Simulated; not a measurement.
# NH4Br (P-43m): the gap up the ladder of methods

Aim: the gap of NH4Br (P-43m) at several levels of theory on one structure, with the time that each takes.

Method: density functionals, hybrids and G0W0, plane waves, PAW.

## Step 1: Starting point

It takes space group P-43m (No. 215, cubic). The conventional cell has a = 4.000 Å, b = 4.000 Å, c = 4.000 Å, α = 90.00°, β = 90.00°, γ = 90.00°. H has 1 N at 1.03 Å nearest. Br has 4 H at 2.44 Å nearest. Nearest to N lie 4 H at 1.03 Å. Farther neighbours and most contacts between anions are not listed.

The cell and positions come from the Crystallography Open Database and are kept as given unless a step says otherwise. The default PAW set here is soft_2. Its files were made with PBE.

## Step 2: LDA on the 6×6×6 mesh

This step: DFT, LDA, plane waves, PAW.

Contents of input.yaml:

```yaml
crystal:
  lattice:
    - [4.0, 0.0, 0.0]
    - [0.0, 4.0, 0.0]
    - [0.0, 0.0, 4.0]
  atoms:
    - { symbol: H, position: [0.148, 0.148, 0.148] }
    - { symbol: H, position: [0.148, 0.852, 0.852] }
    - { symbol: H, position: [0.852, 0.852, 0.148] }
    - { symbol: H, position: [0.852, 0.148, 0.852] }
    - { symbol: Br, position: [0.5, 0.5, 0.5] }
    - { symbol: "N", position: [0.0, 0.0, 0.0] }
kpoints:
  mp_grid: { grid: [6, 6, 6] }
  band_path:
    path: [[0.0, 0.0, 0.0], [0.0, 0.5, 0.0], [0.5, 0.5, 0.0], [0.5, 0.5, 0.5]]
    npoints: 1
hamiltonian:
  xc: lda
scf:
  occupations: { method: fixed }
  n_extra_bands: 6
output:
  forces: true
  stress: true
  eigenvalues: true
```

Started as:

```
> dft run input.yaml --threads 3 --pin off --max-ram 64512MiB --backend cuda --events-out ev --progress --plain --runs-dir out --devices 1 --max-vram 24GiB  # rebuilt from the run's record
```

Numbers of over 12 decimals in the logs are rounded to 6 here.

Output:

```text
scf.n_extra_bands = 6 over 8 filled bands (N_el = 16.0): the run solves 14 bands
GPUs: using 1 of 1 available (devices: 1).
Engine: dft, x86_64-unknown-linux-gnu
Pseudopotentials: kind: paw
Pseudopotential: H, paw, valence charge 1, recommended cutoff 420 eV (normal), H.paw
Pseudopotential: Br, paw, valence charge 7, recommended cutoff 420 eV (normal), Br.paw
Pseudopotential: N, paw, valence charge 5, recommended cutoff 420 eV (normal), N.paw
Functional definition: SPW92
  exchange = slater_x
  correlation = pw_c
device memory: the entry about to start is reckoned to put 0.7 GiB on a device that reports 62.5 GiB free (of which the cap on the GPU budget leaves the run 24.0 GiB)
GPU FFT provider: cuFFT
GPU libraries: cuBLAS 13.8.2, cuFFT 12.4.0, cuSOLVER 12.3.4
Crystal: 6 atoms, lattice volume = 64.000 Å³
Basis set: ecut = 420 eV, 1237 PW (Γ)
Bands: 14, of which v1, the nominal top of the filled ones, is band 8 counted from 1 (7 counted from 0)
Symmetry: 24 space group operations
Space group: P-43m (ITA 215), of the structure as read, at distance tolerance 4.0e-5 Å
k-points: 20 of 216 (time reversal used)
Non-local potential: H, projectors of the file, l = 0: 2, l = 1: 1
Non-local potential: Br, projectors of the file, l = 0: 2, l = 1: 2, l = 2: 2
Non-local potential: N, projectors of the file, l = 0: 2, l = 1: 2, l = 2: 1
PAW form: soft (Blöchl's): semilocal exchange-correlation on the pseudo side does not see the compensation charge
PAW frozen core: Br, regenerated for the run's functional, and the local potential with it (the file was generated under x = pbe(κ = 0.804, μ = 0.219515), c = pbe(β = 0.066725))
PAW frozen core: N, regenerated for the run's functional, and the local potential with it (the file was generated under x = pbe(κ = 0.804, μ = 0.219515), c = pbe(β = 0.066725))
PAW one-centre angular grid: H, 110 points (default); XC on 64 Gauss nodes
PAW one-centre angular grid: Br, 110 points (default); XC on 64 Gauss nodes
PAW one-centre angular grid: N, 110 points (default); XC on 64 Gauss nodes
Initial density: superposition of atomic densities (neutral atoms: chi_scale 0, normalization atom), corrected by the library's trained network
Initial wavefunctions: pseudopotential atomic-orbital guess
GPU buffer pool allocated for 19683 grid points (all kernels)
GPU transforms: local potential and band sums: pruned to the plane-wave sphere, on 27×27×27
Functional: x = slater, c = lda
SCF iter   1: F=—  HF=-3133.583110 eV  |F-HF|=—  |Δ(HF+E_count)|=         —  Δρ=7.71e-3  dr2=1.85e-2  ethr=1.77e-3  ⟨swp⟩=5.9  Hψ=1424  notcnv=0  defer=72
preconditioner: auto → none  [insulator: Δε(μ)=3.912 eV  Ē_g=15.268 eV  n_scr=6 (ndim 8)  ℏωp=18.6 eV  f_vac=0.000  ε∞_Penn≈2.5]
SCF iter   2: F=—  HF=-3133.578626 eV  |F-HF|=—  |Δ(HF+E_count)|=   4.48e-3  Δρ=3.11e-3  dr2=3.58e-3  ethr=1.15e-4  ⟨swp⟩=2.5  Hψ=525  notcnv=0  defer=74
SCF iter   3: F=—  HF=-3133.577898 eV  |F-HF|=—  |Δ(HF+E_count)|=   7.28e-4  Δρ=1.63e-3  dr2=1.45e-3  ethr=2.24e-5  ⟨swp⟩=2.1  Hψ=430  notcnv=0  defer=74
SCF iter   4: F=—  HF=-3133.577446 eV  |F-HF|=—  |Δ(HF+E_count)|=   4.52e-4  Δρ=1.25e-4  dr2=4.39e-6  ethr=9.04e-6  ⟨swp⟩=2.0  Hψ=423  notcnv=0  defer=73
SCF iter   5: F=—  HF=-3133.577497 eV  |F-HF|=—  |Δ(HF+E_count)|=   5.18e-5  Δρ=4.86e-5  dr2=1.15e-6  ethr=2.74e-8  ⟨swp⟩=2.8  Hψ=475  notcnv=0  defer=49
SCF iter   6: F=—  HF=-3133.577497 eV  |F-HF|=—  |Δ(HF+E_count)|=   3.27e-7  Δρ=1.73e-5  dr2=1.31e-7  ethr=7.18e-9  ⟨swp⟩=2.1  Hψ=324  notcnv=0  defer=49
SCF iter   7: F=-3133.577497 eV  HF=-3133.577497 eV  |F-HF|=1.28e-9  |Δ(HF+E_count)|=   3.63e-8  Δρ=2.76e-6  dr2=2.17e-9  ethr=6.25e-10  ⟨swp⟩=11.1  Hψ=1676  notcnv=0
SCF 1 converged in 7 iterations: F = -3133.577497 eV  dr2 = 2.17e-9
[...]
concurrent solve slots: 2 of 3 are kept, ahead of what memory takes: no pass of the eigensolver takes more rounds on 2
device memory: the entry about to start is reckoned to put 0.5 GiB on a device that reports 63.1 GiB free (of which the cap on the GPU budget leaves the run 24.0 GiB)
NSCF: frozen V_eff on 4 k-points
SCF converged after 7 iterations
Free energy (F): -3133.577497 eV
Harris-Foulkes:  -3133.577497 eV  (|F-HF|=1.28e-9)
Internal energy: -3133.577497 eV  (E = F + TS)
E sigma→0 (E₀):  -3133.577497 eV
Fermi energy:    0.897852 eV
--- Per-component energies (eV) ---
  E_band       = -97.446780
  E_kinetic    = 320.322223
  E_local      = -643.232351  (includes V_loc(G=0)·N_el)
  E_nonlocal   = 126.133270
  E_hartree    = 180.316880
  E_xc         = -354.560491
  E_vxc        = -225.084658  (∫ρ·V_xc dr)
  E_paw        = -2282.072709  (= ΣΔE_a)
  E_vpaw       = -36.214839  (= ΣTr[D̂ρ^β])
  E_aug_tail   = -0.004675  (compensation charges beyond the density's cutoff)
  E_ewald      = -480.766200
  E_core_change = 0.286555  (= ΣΔE_core)
  E_smearing   = -0.000000  (= −TS)
  E_closure    = 0.000000  (closes the sum)
  Σ components = -3133.577497   (vs F -3133.577497, Δ=0.00e0)
--- Forces (eV/Å), atoms counted from 1 ---
  atom   1  H      0.52602507     0.52602507     0.52602507
  atom   2  H      0.52602507    -0.52602507    -0.52602507
  atom   3  H     -0.52602507    -0.52602507     0.52602507
  atom   4  H     -0.52602507     0.52602507    -0.52602507
  atom   5  Br     0.00000000     0.00000000    -0.00000000
  atom   6  N     -0.00000000     0.00000000     0.00000000
  max |Σ_I F_I| component: 1.57e-16 eV/Å
--- Stress (GPa, compression-positive) ---
        1.098123       0.000000       0.000000
        0.000000       1.098123      -0.000000
        0.000000      -0.000000       1.098123
  P = ⅓ Tr σ = 1.0981 GPa (10.981 kbar)
--- Band table (eV; the first three rows and the last of 20) ---
  k-point 0: bands = [... 4 lower, -6.6057, 0.8100, 0.8100, 0.8100, 4.8309, 7.5269, 7.5269, 10.6446, ... 2 higher]
  k-point 1: bands = [... 4 lower, -6.5850, 0.2170, 0.7780, 0.7780, 5.5027, 7.7817, 8.1617, 10.5093, ... 2 higher]
  k-point 2: bands = [... 4 lower, -6.5417, -0.6654, 0.7111, 0.7111, 6.7539, 8.5437, 9.1131, 10.3614, ... 2 higher]
  k-point 19: bands = [... 4 lower, -6.8418, -0.5969, -0.5969, -0.5969, 8.5128, 8.5128, 8.5128, 10.9435, ... 2 higher]
```

It took 2.8 s on 1 × NVIDIA H100 80GB HBM3 (shared by 3 runs) with 3 threads of AMD EPYC 7R13 (Zen 3), shared host; peak memory 0.87 GiB.

Numbers from this step:

| Property | Result |
| --- | --- |
| pressure | 1.098 GPa |
| gap | 3.933 eV |
| valence top at | M |
| conduction bottom at | Γ |
| least direct gap | 4.021 eV |

Over mesh and listed points the gap is 3.933 eV, from k = (0.500, 0.500, 0.000) to k = Γ. The least direct gap found is 4.021 eV, at k = Γ.

## Step 3: PBE on the 6×6×6 mesh

Levels along a band path and on the mesh show where this functional puts the band edges.

This step: DFT, PBE, plane waves, PAW.

input.yaml, as its differences from that of step 2:

```diff
@@ -15,8 +15,10 @@
   band_path:
-    path: [[0.0, 0.0, 0.0], [0.0, 0.5, 0.0], [0.5, 0.5, 0.0], [0.5, 0.5, 0.5]]
-    npoints: 1
+    path:
+      - [[0.0, 0.0, 0.0], [0.0, 0.5, 0.0], [0.5, 0.5, 0.0], [0.0, 0.0, 0.0], [0.5, 0.5, 0.5], [0.0, 0.5, 0.0]]
+      - [[0.5, 0.5, 0.5], [0.5, 0.5, 0.0]]
+    npoints: 10
 hamiltonian:
-  xc: lda
+  xc: pbe
 scf:
-  occupations: { method: fixed }
+  occupations: { method: fermi_dirac, width: 0.02 }
   n_extra_bands: 6
@@ -26 +28,5 @@
   eigenvalues: true
+  write_density: true
+  write_potential: true
+  elf: true
+  volumetric_format: npy
```

Output:

```text
[...]
GPUs: using 1 of 1 available (devices: 1).
[...]
GPU FFT provider: cuFFT
GPU libraries: cuBLAS 13.8.2, cuFFT 12.4.0, cuSOLVER 12.3.4
Crystal: 6 atoms, lattice volume = 64.000 Å³
Basis set: ecut = 420 eV, 1237 PW (Γ), exchange–correlation on 54×54×54 points (8 copies of the dense FFT grid, shifted against one another)
Bands: 14, of which v1, the nominal top of the filled ones, is band 8 counted from 1 (7 counted from 0)
Symmetry: 24 space group operations
[...]
k-points: 20 of 216 (time reversal used)
[...]
GPU buffer pool allocated for 19683 grid points (all kernels)
[...]
SCF iter   1: F=—  HF=-3233.834274 eV  |F-HF|=—  |Δ(HF+E_count)|=         —  Δρ=6.78e-4  dr2=1.85e-4  ethr=1.77e-3  ⟨swp⟩=6.3  Hψ=1861  notcnv=0
[...]
atom   1  H      0.34886430     0.34886430     0.34886430
  atom   2  H      0.34886430    -0.34886430    -0.34886430
  atom   3  H     -0.34886430    -0.34886430     0.34886430
  atom   4  H     -0.34886430     0.34886430    -0.34886430
  atom   5  Br     0.00000000    -0.00000000    -0.00000000
  atom   6  N     -0.00000000    -0.00000000     0.00000000
  max |Σ_I F_I| component: 5.52e-17 eV/Å
--- Stress (GPa, compression-positive) ---
        3.304111      -0.000000       0.000000
       -0.000000       3.304111      -0.000000
        0.000000      -0.000000       3.304111
  P = ⅓ Tr σ = 3.3041 GPa (33.041 kbar)
--- Band table (eV; the first three rows and the last of 20) ---
  k-point 0: bands = [... 4 lower, -6.5330, 1.0873, 1.0873, 1.0873, 5.3953, 8.1396, 8.1396, 10.9338, ... 2 higher]
  k-point 1: bands = [... 4 lower, -6.5142, 0.5236, 1.0580, 1.0580, 6.0492, 8.3925, 8.7633, 10.8188, ... 2 higher]
  k-point 2: bands = [... 4 lower, -6.4749, -0.3329, 0.9968, 0.9968, 7.3020, 9.1454, 9.6600, 10.6951, ... 2 higher]
  k-point 19: bands = [... 4 lower, -6.7485, -0.2666, -0.2666, -0.2666, 9.0486, 9.0486, 9.0486, 11.3784, ... 2 higher]
[key lines of the parts left out:]
SCF converged after 6 iterations
Free energy (F): -3233.832000 eV
Fermi energy:    3.298485 eV
```

Run time: 8.2 s. Hardware: 1 × NVIDIA H100 80GB HBM3 (shared by 3 runs) with 3 threads; peak memory 0.92 GiB.

This step gave:

* pressure: 3.304 GPa
* filled bands: 8
* gap: 4.223 eV
* valence top at: M
* conduction bottom at: Γ
* least direct gap: 4.308 eV

Over mesh and path the gap is 4.223 eV, from k = (0.500, 0.500, 0.000) to k = Γ. The least direct gap found is 4.308 eV, at k = Γ. PBE against LDA: 4.223 − 3.933 = +0.290 eV, with the same mesh, files and cutoff, and both edges at the same k points.

## Step 4: PBE+SOC on the 6×6×6 mesh

This run has two-component orbitals with spin-orbit coupling.

This step: DFT, PBE with spin-orbit coupling, plane waves, PAW.

input.yaml, the sections that differ from step 3:

```yaml
kpoints:
  mp_grid: { grid: [6, 6, 6] }
  band_path:
    path: [[0.0, 0.0, 0.0], [0.0, 0.5, 0.0], [0.5, 0.5, 0.0], [0.5, 0.5, 0.5]]
    npoints: 1
scf:
  occupations: { method: fixed }
  n_extra_bands: 12
magnetization:
  noncollinear: true
  spin_orbit: true
output:
  forces: true
  stress: true
  eigenvalues: true
# crystal, hamiltonian: as in step 3
```

Output:

```text
[...]
GPUs: using 1 of 1 available (devices: 1).
[...]
non-collinear run that drives no moment, with spin-orbit: no starting moment large enough to seed its density (crystal.atoms[].spin), no starting occupations that ask for one, no magnetisation constraint and no magnetic field, so the semilocal B_xc is pinned to zero
[...]
k-point 0: bands = [... 12 lower, 1.2470, 1.2470, 1.2470, 1.2470, 5.3955, 5.3955, 8.1391, 8.1391, ... 8 higher]
  k-point 1: bands = [... 12 lower, 0.9872, 0.9872, 1.2171, 1.2171, 6.0497, 6.0497, 8.3920, 8.3920, ... 8 higher]
  k-point 2: bands = [... 12 lower, 0.8595, 0.8595, 1.1548, 1.1548, 7.3022, 7.3022, 9.1449, 9.1449, ... 8 higher]
  k-point 19: bands = [... 12 lower, -0.1430, -0.1430, -0.1430, -0.1430, 9.0423, 9.0423, 9.0511, 9.0511, ... 8 higher]
[key lines of the parts left out:]
SCF converged after 8 iterations
Magnetization: |M| = 0.0000 μB,  M = (+0.0000, +0.0000, +0.0000) μB
Free energy (F): -3234.190736 eV
Fermi energy:    1.246969 eV
P = ⅓ Tr σ = 3.3140 GPa (33.140 kbar)
```

It took 6.3 s on 1 × NVIDIA H100 80GB HBM3 (shared by 3 runs) with 3 threads; peak memory 0.95 GiB; 10 s of CPU time.

Numbers from this step:

```yaml
pressure: 3.314 GPa
gap: 4.149 eV
valence_top_at: Γ
conduction_bottom_at: Γ
least_direct_gap: 4.149 eV
```

Over mesh and listed points the gap is 4.149 eV, direct, at k = Γ. PBE+SOC against PBE: 4.149 − 4.223 = −0.074 eV. Mesh, set of files and cutoff are the same, but the valence top lies at another k point, so this need not be the shift of one pair of states. The spin-orbit run sees mesh and listed points alone, so its gap is an upper bound: the coupling can move an edge off these points, the more so as this crystal has no centre of inversion, and the change over the zone, its sign included where it is small, is not known.

## Step 5: r2SCAN on the 6×6×6 mesh

r2SCAN is a meta-GGA: it depends on the kinetic-energy density as well as on the density and its gradient.

This step: DFT, r2SCAN, plane waves, PAW.

input.yaml, as its differences from that of step 4:

```diff
@@ -18,9 +18,6 @@
 hamiltonian:
-  xc: pbe
+  xc: r2scan
 scf:
   occupations: { method: fixed }
-  n_extra_bands: 12
-magnetization:
-  noncollinear: true
-  spin_orbit: true
+  n_extra_bands: 6
 output:
@@ -29 +26,5 @@
   eigenvalues: true
+  write_density: true
+  write_potential: true
+  elf: true
+  volumetric_format: npy
```

Output:

```text
[...]
GPUs: using 1 of 1 available (devices: 1).
[...]
GPU FFT provider: cuFFT
GPU libraries: cuBLAS 13.8.2, cuFFT 12.4.0, cuSOLVER 12.3.4
Crystal: 6 atoms, lattice volume = 64.000 Å³
Basis set: ecut = 500 eV, 1647 PW (Γ), exchange–correlation on 120×120×120 points (64 copies of the dense FFT grid, shifted against one another)
[...]
k-point 0: bands = [... 4 lower, -7.0967, 0.7026, 0.7026, 0.7026, 5.6096, 8.2896, 8.2896, 11.3176, ... 2 higher]
  k-point 1: bands = [... 4 lower, -7.0770, 0.1449, 0.6733, 0.6733, 6.2676, 8.5508, 8.9344, 11.1961, ... 2 higher]
  k-point 2: bands = [... 4 lower, -7.0370, -0.7239, 0.6123, 0.6123, 7.5605, 9.3298, 9.9002, 11.0662, ... 2 higher]
  k-point 19: bands = [... 4 lower, -7.3123, -0.6661, -0.6661, -0.6661, 9.2884, 9.2884, 9.2884, 11.7758, ... 2 higher]
[key lines of the parts left out:]
SCF converged after 6 iterations
Free energy (F): -3244.910454 eV
Fermi energy:    0.785305 eV
P = ⅓ Tr σ = 1.2388 GPa (12.388 kbar)
```

The job ended after 7.8 s (1 × NVIDIA H100 80GB HBM3 (shared by 3 runs) with 3 threads; peak memory 1 GiB; 7.4 s of CPU time).

This step gave:

```
pressure             : 1.239 GPa
gap                  : 4.824 eV
valence top at       : M
conduction bottom at : Γ
least direct gap     : 4.907 eV
```

Over mesh and listed points the gap is 4.824 eV, from k = (0.500, 0.500, 0.000) to k = Γ. The least direct gap found is 4.907 eV, at k = Γ. r2SCAN against PBE: 4.824 − 4.223 = +0.601 eV. The runs also differ in plane-wave cutoff (420 eV and 500 eV), so how much of this comes from the functional alone is not known.

## Step 6: HSE06 on the 4×4×4 mesh

HSE06 mixes in a quarter of exact exchange at short range.

This step: DFT, HSE06, plane waves, PAW.

input.yaml, as its differences from that of step 5:

```diff
@@ -13,3 +13,3 @@
 kpoints:
-  mp_grid: { grid: [6, 6, 6] }
+  mp_grid: { grid: [4, 4, 4] }
   band_path:
@@ -18,3 +18,3 @@
 hamiltonian:
-  xc: r2scan
+  xc: hse06
 scf:
```

Output:

```text
[...]
--- Band table (eV; the first three rows and the last of 10) ---
  k-point 0: bands = [... 4 lower, -7.9980, 0.2621, 0.2621, 0.2621, 5.8073, 8.4553, 8.4553, 11.7320, ... 2 higher]
  k-point 1: bands = [... 4 lower, -7.9565, -0.8050, 0.2026, 0.2026, 7.0983, 9.0445, 9.7475, 11.5071, ... 2 higher]
  k-point 2: bands = [... 4 lower, -7.9133, -1.6263, 0.1400, 0.1400, 8.7348, 9.9595, 10.5582, 11.1160, ... 2 higher]
  k-point 9: bands = [... 4 lower, -8.2162, -1.1844, -1.1844, -1.1844, 9.5408, 9.5408, 9.5408, 12.0716, ... 2 higher]
[key lines of the parts left out:]
Free energy (F): -3235.855588 eV
Fermi energy:    0.355104 eV
P = ⅓ Tr σ = 1.6312 GPa (16.312 kbar)
```

Wall time 21 s (1 × NVIDIA H100 80GB HBM3 (shared by 3 runs) with 3 threads); peak memory 1.5 GiB.

This step gave:

| Quantity | Value |
| --- | --- |
| gap | 5.452 eV |
| valence top at | M |
| conduction bottom at | Γ |
| least direct gap | 5.545 eV |
| exact-exchange fraction | 0.25 |

Over mesh and listed points the gap is 5.452 eV, from k = (0.500, 0.500, 0.000) to k = Γ. The least direct gap found is 5.545 eV, at k = Γ. HSE06 against PBE: 5.452 − 4.223 = +1.229 eV. The runs also differ in mesh (6×6×6 and 4×4×4), so how much of this comes from the functional alone is not known. The program's warnings for this run: stress exchange threshold loose; stress scf threshold loose.

## Step 7: PBE0 on the 4×4×4 mesh

PBE0 mixes in a quarter of exact exchange at all distances.

This step: DFT, PBE0, plane waves, PAW.

input.yaml, as its differences from that of step 6:

```diff
@@ -18,3 +18,3 @@
 hamiltonian:
-  xc: hse06
+  xc: pbe0
 scf:
@@ -26,5 +26 @@
   eigenvalues: true
-  write_density: true
-  write_potential: true
-  elf: true
-  volumetric_format: npy
```

Output:

```text
[...]
GPUs: using 1 of 1 available (devices: 1).
[...]
GPU FFT provider: cuFFT
GPU libraries: cuBLAS 13.8.2, cuFFT 12.4.0, cuSOLVER 12.3.4
Crystal: 6 atoms, lattice volume = 64.000 Å³
Basis set: ecut = 420 eV, 1237 PW (Γ), exchange–correlation on 54×54×54 points (8 copies of the dense FFT grid, shifted against one another)
[...]
--- Band table (eV; the first three rows and the last of 10) ---
  k-point 0: bands = [... 4 lower, -8.4153, -0.1245, -0.1245, -0.1245, 6.1314, 8.7950, 8.7950, 12.1186, ... 2 higher]
  k-point 1: bands = [... 4 lower, -8.3734, -1.2124, -0.1865, -0.1865, 7.4371, 9.3864, 10.1005, 11.8905, ... 2 higher]
  k-point 2: bands = [... 4 lower, -8.3298, -2.0506, -0.2515, -0.2515, 9.0769, 10.3346, 10.9053, 11.4646, ... 2 higher]
  k-point 9: bands = [... 4 lower, -8.6368, -1.5989, -1.5989, -1.5989, 9.8964, 9.8964, 9.8964, 12.4526, ... 2 higher]
[key lines of the parts left out:]
Free energy (F): -3235.855801 eV
Fermi energy:    -0.029729 eV
P = ⅓ Tr σ = 1.5617 GPa (15.617 kbar)
```

The job ended after 12 s (1 × NVIDIA H100 80GB HBM3 (shared by 3 runs) with 3 threads; peak memory 1.5 GiB; 14 s of CPU time).

Numbers from this step:

* gap: 6.161 eV
* valence top at: M
* conduction bottom at: Γ
* least direct gap: 6.256 eV
* exact-exchange fraction: 0.25

Over mesh and listed points the gap is 6.161 eV, from k = (0.500, 0.500, 0.000) to k = Γ. The least direct gap found is 6.256 eV, at k = Γ. PBE0 against HSE06: 6.161 − 5.452 = +0.709 eV, with the same mesh, files and cutoff, and both edges at the same k points. The program's warnings for this run: stress exchange threshold loose; stress scf threshold loose.

[end of part 1 of 2]

[Paths, hosts, dates, memory and timing lines, banners, echoed tables and standing remarks are left out of the program output.]

[Logs are printed without paths, hosts, clocks, repeated set-up lines and the standing remarks that a program may print on its own settings, such as how far it seeks lower states.]

[Runs of the session that timed out or met a known fault of the program may be left out.]

[Cells called generated may have been cut or substituted from an entry of the Crystallography Open Database or the Materials Project.]

[Hosts, paths, dates, database ids (printed as entryN), source tags and the programs' standing remarks are cut or masked in the printed files.]

[Where an RPA ε∞ is given, it is that of the G0W0 mesh and is not shown converged in it. Names of k-points follow the symmetry that the program found, which can be lower than the space group named. Band edges on a path are those of the sampled points; other points can move an edge, and change direct to indirect where valleys lie close.]

[Hybrid gaps are those of their k-mesh and are not shown converged in it.]
